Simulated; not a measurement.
# Charge state −1 of Si_F in MgF2 (P4_2/mnm), part 2 of 2

Aim: the structure, spin and electronic states of Si_F in MgF2 (P4_2/mnm) with charge −1. The model is a cell of 72 host atoms with 1 F taken out and 1 Si put in.

Plane-wave PAW DFT, PBEsol; relaxation and single points of a defect supercell at fixed charge in a uniform background.

So far: The structure; Relaxation, PBEsol.

### Step 3. Single point on the relaxed structure

Level of this step: plane-wave PAW DFT, PBEsol; single point of a charged defect supercell on the structure relaxed with PBEsol; PAW set soft_1.

Defect states can disperse in a cell of this size, so the energy is taken again at a 2×2×2 shifted mesh, on the relaxed structure. This run also reports how far each state near the gap is spread.

The sampling is now a 2×2×2 shifted mesh.

Contents of qm1.point/input.yaml:

```yaml
crystal:
  checkpoint: "../qm1.relax_smeared.run"
  host: checkpoint
total_charge: -1
basis:
  ecutwfc: 420
  xc_grid: 2
hamiltonian:
  xc: pbesol
  pseudopotentials: { kind: paw, paw: { folder: soft_1 }, xc_functional: pbe }
kpoints:
  mp_grid: { grid: [2, 2, 2], shift: [0.5, 0.5, 0.5] }
scf:
  occupations: { method: fermi_dirac, width: 0.01 }
  max_iter: 100
output:
  forces: true
  eigenvalues: true
  charged_corrections:
    epsilon: [2.03, 2.03, 2.06]
    static_epsilon: [5.73, 5.73, 4.84]
    defect_position: [0.401731, 0.598269, 0.5]
  eigenstates: { localisation: true }
  populations: true
  band_densities: [{ bands: [v1, v1] }, { bands: [c1, c1] }]
  write_density: true
  write_potential: true
  volumetric_format: npy
  elf: true
checkpoint:
  read: "../qm1.relax_smeared.run"
  write: "../qm1.point.run"
  compress: false
  write_wavefunctions: false
  write_every: 100000
```

The run is started by

```console
dft run input.yaml --threads 4 --pin off --max-ram 15073MiB --backend cpu --events-out ev --progress --plain --runs-dir out
```

Numbers of over 12 decimals in the logs are rounded to 6 here.

Output:

```text
[...]
crystal.checkpoint: the structure is that of <dir>, a `relax` run, at its step 7: its result, under pbesol at a charge of -1 e; 72 atoms read, 0 with a starting moment; crystal.structure_sha256 for this input is
[...]
Crystal: 72 atoms, lattice volume = 791.292 Å³
Basis set: ecut = 420 eV, 15483 PW (Γ), exchange–correlation on 128×128×128 points (8 copies of the dense FFT grid, shifted against one another)
Bands: 359, of which v1, the nominal top of the filled ones, is band 287 counted from 1 (286 counted from 0)
Symmetry: 1 space group operations
[...]
k-points: 4 of 8 (time reversal used)
[...]
Stability of the state it starts from, as read at its close in the unpolarized treatment: not read negative (Ritz values of 1 − χ₀K, real part plus size of imaginary part, from 1.0 to 1.7, by its mixing steps under no symmetry)
[...]
iter 1 solved again at ethr=5.82e-7 eV; its pass at ethr=3.10e-3 eV (dr2=3.34e-3 eV) is discarded
[...]
SCF iter   6: F=-84234.412135 eV  HF=-84234.412135 eV  |F-HF|=1.21e-8  |Δ(HF+E_count)|=   4.37e-8  Δρ=2.18e-6  dr2=2.46e-8  ethr=1.74e-11  ⟨swp⟩=12.0  Hψ=9077  notcnv=0
SCF 1 converged in 6 iterations: F = -84234.412135 eV  dr2 = 2.46e-8
[...]
SCF converged after 6 iterations
Free energy (F): -84234.412135 eV
[...]
Internal energy: -84234.412134 eV  (E = F + TS)
E sigma→0 (E₀):  -84234.412135 eV
Entropy (-TS):   -0.000001 eV (-0.000 meV/atom)
Fermi energy:    8.203552 eV
[...]
--- Forces (eV/Å), atoms counted from 1 ---
  atom   1  Mg    -0.00795230    -0.01419356    -0.00208686
  atom   2  Mg     0.00895697    -0.01004274     0.00412934
  [... 6 atoms left out ...]
  atom   9  F      0.00640439     0.00015052    -0.00523788
  [... 5 atoms left out ...]
  atom  15  F      0.00328450    -0.01816575     0.01063238
  [... 9 atoms left out ...]
  atom  25  Mg     0.00318153     0.01986771     0.01027127
  [... 1 atom left out ...]
  atom  27  F     -0.00092106    -0.00743684     0.00041629
  atom  28  Si    -0.00033463    -0.00030329    -0.00109090
  [... 19 atoms left out ...]
  atom  48  F      0.00873625     0.00499272     0.00091369
  [... 13 atoms left out ...]
  atom  62  Mg     0.00098873     0.01055709    -0.00273382
  [... 2 atoms left out ...]
  atom  65  F     -0.00286118     0.00153132     0.00409464
  [... 2 atoms left out ...]
  atom  68  Mg    -0.01226086    -0.00128192     0.00462814
  [... 2 atoms left out ...]
  atom  71  F     -0.01811894    -0.00086133    -0.00928005
  [... 1 atom left out ...]
  max |Σ_I F_I| component: 1.22e-5 eV/Å
[...]
F Makov-Payne    = n/a  (the rows are of the electrons' constant alone; dft place-levels tells what screens the charge)
[...]
--- Band table (eV) ---
[...]
[... further k-points left out ...]
--- Löwdin populations: 72 sites ---
  site symbol       q [e]
     0     Mg      8.3486
     1     Mg      8.3461
  [... 6 atoms left out ...]
     8      F      7.7718
  [... 5 atoms left out ...]
    14      F      7.7695
  [... 9 atoms left out ...]
    24     Mg      8.4419
  [... 1 atom left out ...]
    26      F      7.7718
    27     Si      5.3164
  [... 19 atoms left out ...]
    47      F      7.7841
  [... 13 atoms left out ...]
    61     Mg      8.4376
  [... 2 atoms left out ...]
    64      F      7.7728
  [... 2 atoms left out ...]
    67     Mg      8.4370
  [... 2 atoms left out ...]
    70      F      7.7740
  [... 1 atom left out ...]
  spilling = 0.004392 (of n_electrons = 574.000000)
--- Band densities, each state counted as filled ---
  window                                       electrons  max residual (eV)  cut levels
  bands: [v1, v1]                               2.000000            9.4e-10           0
  bands: [c1, c1]                               2.000000             1.8e-4           0
```

It took 92 s on 4 threads of Intel Xeon Platinum 8259CL at 2.50GHz (Skylake/Cascade Lake), shared host; peak memory 4.9 GiB; 5.7 min of CPU time.

In the SCF lines HF is the Harris–Foulkes energy and dr2 the Hartree energy of the density residual, in eV; the loop may stop once dr2 is under the threshold and the program's other checks hold. Hψ counts applications of the Hamiltonian.

Under PBEsol at a 2×2×2 shifted mesh the largest force component on this structure is 0.02 eV/Å.

States next to the filling edge at the first k-point, on the run's own zero (eigenstates.tsv). The participation number counts the atoms that a state is spread over, of 72; bands count from 0.

```
spin  band  energy (eV)  occupation  participation  largest share on  share
both   281        2.151        2.00           16.6               F29   0.12
both   282        2.195        2.00           12.3               F35   0.13
both   283        2.329        2.00           15.9               F21   0.11
both   284        2.773        2.00            5.3              Si28   0.41
both   285        7.528        2.00            3.8              Si28   0.48
both   286        8.066        2.00            3.5              Si28   0.52
both   287        8.336        0.00            3.1              Si28   0.56
both   288       10.041        0.00           64.7              Si28   0.04
both   289       11.171        0.00           54.7               F18   0.03
both   290       11.240        0.00           58.5                F5   0.03
both   291       11.311        0.00           60.1               F72   0.03
```

Under PBEsol at the first k-point of a 2×2×2 shifted mesh, the highest filled state is spread over 3 of 72 atoms, and the lowest empty one, 0.27 eV above it, is spread over 3 of 72 atoms.

Valence electrons by atom (Löwdin), nearest atoms first, with the excess over far atoms of the same element, which can also hold differences between inequivalent host sites (the log counts sites from 0):

```
atom  distance from the centre (Å)  electrons  excess
Si28                          0.24      5.316       -
Mg62                          2.22      8.438   0.090
Mg68                          2.24      8.437   0.089
Mg25                          2.50      8.442   0.094
 F48                          2.79      7.784   0.006
 F65                          2.94      7.773  -0.005
 F71                          2.97      7.774  -0.004
 F15                          2.97      7.770  -0.008
```

Smooth density of the highest filled band in the ab plane at fractional z = 0.500, through the centre, with atoms of Mg and F and Si within 0.45 Å of it.

Values in units of 1e-2 Å⁻³, 13 rows by 16 columns, each cell a mean:
```
0.0 0.0 0.0 0.0 0.0 0.0 0.0 0.0 0.0 0.0 0.0 0.0 0.0 0.0 0.0 0.0
0.0 0.0 0.0 0.0 0.0 0.0 0.0 0.0 0.0 0.1 0.0 0.0 0.0 0.0 0.0 0.0
0.0 0.0 0.0 0.1 0.0 0.0 0.0 0.0 0.0 0.0 0.0 0.0 0.0 0.0 0.0 0.0
0.0 0.0 0.0 0.0 0.0 0.0 0.1 0.0 0.0 0.0 0.0 0.0 0.0 0.0 0.0 0.0
0.0 0.0 0.0 0.0 0.1 1.1 1.5 0.3 0.0 0.0 0.0 0.0 0.0 0.0 0.0 0.0
0.0 0.0 0.0 0.0 0.1 1.1 1.5 0.3 0.0 0.0 0.0 0.0 0.0 0.0 0.0 0.0
0.0 0.0 0.0 0.0 0.0 0.1 0.1 0.0 0.0 0.0 0.0 0.0 0.0 0.0 0.0 0.0
0.0 0.1 0.1 0.0 0.0 0.0 0.0 0.0 0.0 0.1 0.1 0.0 0.0 0.0 0.0 0.0
0.0 0.0 0.0 0.0 0.0 0.0 0.0 0.0 0.0 0.0 0.0 0.0 0.0 0.0 0.0 0.0
0.0 0.0 0.0 0.0 0.0 0.0 0.0 0.0 0.0 0.0 0.0 0.0 0.0 0.0 0.0 0.0
0.0 0.0 0.0 0.0 0.0 0.0 0.0 0.0 0.0 0.0 0.0 0.0 0.0 0.0 0.0 0.0
0.0 0.0 0.0 0.0 0.0 0.0 0.0 0.0 0.0 0.0 0.0 0.0 0.0 0.0 0.0 0.0
0.0 0.0 0.0 0.0 0.0 0.0 0.0 0.0 0.0 0.0 0.0 0.0 0.0 0.0 0.0 0.0
```
Columns run along a (9.3 Å), rows up along b (9.3 Å). Atoms in or near the plane, at fractional coordinates: Mg at (0.26, 0.25), F at (0.41, 0.10), F at (0.11, 0.41), Mg at (0.21, 0.79), Si at (0.38, 0.61), F at (0.08, 0.93), Mg at (0.76, 0.24), F at (0.90, 0.10), F at (0.62, 0.39), Mg at (0.75, 0.75), F at (0.90, 0.59), F at (0.59, 0.89).

Smooth density of the lowest empty band in the ab plane at fractional z = 0.500, through the centre, with atoms of Mg and F and Si within 0.45 Å of it.

Ten steps, logarithmic in the rise over the least value, from '_' (0.00 Å⁻³) to '@' (0.27 Å⁻³), each cell a mean:
```
....::......................::::--::::::............
..::::..........::::::::....::====::::::............
..............::::::::::::::**##--::::::............
..........::::::--======--::++**--..................
........::::__--==++**++++==::::::..................
..............--++**######**++----::....::..........
......::::::::::++##@@@@%%##**++==--::..............
....::::--====--==##@@@@@@%%##++==--::..............
..::::--==++**##**++##@@@@%%##++==--::::....::::....
..::::--==**##%%%%##++######**++--::::......::::::..
..::::--==**%%@@@@@@##====++====--::::........::::..
......::--++##@@@@@@%%++::::--::::..................
::..--**==--**##%%%%##++--::......................::
::--++%%##::==********++--::....----::..........::::
--==++**++::--++++++====--::::--==--::..........::::
::----::::::----==----::::..::----..............::::
::::::::..::::::::::::::::....::::................::
::::::::::..::..::::::..............................
............::::....................................
....................................................
....................::::......................::::..
....................::::....................::::....
....................::::......::::::................
............................::::::::::..............
```
Columns run along a (9.3 Å), rows up along b (9.3 Å). Atoms in or near the plane, at fractional coordinates: Mg at (0.26, 0.25), F at (0.41, 0.10), F at (0.11, 0.41), Mg at (0.21, 0.79), Si at (0.38, 0.61), F at (0.08, 0.93), Mg at (0.76, 0.24), F at (0.90, 0.10), F at (0.62, 0.39), Mg at (0.75, 0.75), F at (0.90, 0.59), F at (0.59, 0.89).

Electrostatic potential energy in the ab plane at fractional z = 0.500, through the centre, with atoms of Mg and F and Si within 0.45 Å of it. With pseudopotentials it is smooth inside the atoms' cores, unlike the true potential.

Ten even steps from '0' (-61 eV) to '9' (11 eV), each cell a mean:
```
84369999999999888999999999
63248999999998534899999999
85458889999998423799999999
99885247999999645888889999
99971005899999999852378999
99972005899999999710048999
99986458888999999720058999
99999888755689999864588899
99999998566479999998885458
99999997577579999999984237
99999998645689999999995348
99999999877899999999999889
98657999999999988999999999
96325999999999844699999999
97335999999999732489999999
99778877899999854688889999
99998522689999998863368999
99997200389999999720038999
99998300489999999730048999
99998755787899999874478789
99999988863479999998885348
99999999952269999999984237
99999999974589999999996458
98899999999999999999999999
```
Columns run along a (9.3 Å; values clipped at the 3rd and 97th percentile), rows up along b (9.3 Å). Atoms in or near the plane, at fractional coordinates: Mg at (0.26, 0.25), F at (0.41, 0.10), F at (0.11, 0.41), Mg at (0.21, 0.79), Si at (0.38, 0.61), F at (0.08, 0.93), Mg at (0.76, 0.24), F at (0.90, 0.10), F at (0.62, 0.39), Mg at (0.75, 0.75), F at (0.90, 0.59), F at (0.59, 0.89).

From the caveats of place-levels on the PBEsol run of this state at a 2×2×2 shifted mesh, each cut to its opening words:

- charge −1: the far atoms show a dipole or second moment of the defect's charge, for which the correction takes or leaves out 0.051 eV: further moments aren't read, and [...]
- charge −1: its displacements don't fall off away from the defect: farther atoms stand 0.066 Å off the host's places

### Step 4. What came out

| Property | Result |
| --- | --- |
| charge | −1 |
| total moment | none, the run has no spin polarisation |
| energy over the lowest state of this charge, uncorrected | 0.52 eV |
| energy gained in the first finished relaxation of this state as set up | 5.88 eV, from the randomly displaced start |
| largest displacement from the ideal sites | 0.51 Å |
| neighbours of Si28 | Mg 2.29, Mg 2.38, Mg 2.39, F 3.00, F 3.01, F 3.04, F 3.04, F 3.05, F 3.05, F 3.06, F 3.06 Å |
| correction by place-levels, image charge and alignment (PBEsol) | 0.21 eV |
| move of Si28 off its site | 0.23 Å |
| highest filled state at the first k-point | spread over 3 of 72 atoms |
| lowest empty state at the first k-point | 0.27 eV above it, spread over 3 of 72 atoms |

At charge −1 the cell relaxes by 5.88 eV from its start (a figure that depends in part on that start) in its first finished relaxation; after the last one (PBEsol) atoms stand up to 0.51 Å from the ideal sites; at the first k-point the highest filled state is spread over 3 of 72 atoms and the lowest empty one lies 0.27 eV above it. place-levels (PBEsol) holds charge −1 at 2 μB (lowest) and 0 μB (0.56 eV over the lowest), and puts (0/−1) at 6.10 eV and (−1/−2) at 6.37 eV above the valence top, with a gap of 6.89 eV. Another run of this charge, with another spin or start, lies 0.52 eV lower under PBEsol at a 2×2×2 shifted mesh, so this is not the ground state. The energy fell by 5.883 eV from the randomly displaced start; against the sites as typed, Mg25 ends farthest off, by 0.51 Å, once the mean shift is taken out. Fixed occupations did not converge here, and a width of 0.01 eV did. Limits: PBEsol makes the gap too small and tends to spread out bound carriers.

[Logs are printed without paths, hosts, clocks, repeated set-up lines and the standing remarks that a program may print on its own settings, such as how far it seeks lower states.]

[Hosts, paths, dates, database ids (printed as entryN), source tags and the programs' standing remarks are cut or masked in the printed files.]

[A defect's name tells the site on which it was built; relaxed atoms can leave that site.]

[For some hosts the program warned that the k-mesh of the response run may be too coarse for force constants and the static dielectric constant; such warnings are not shown here.]
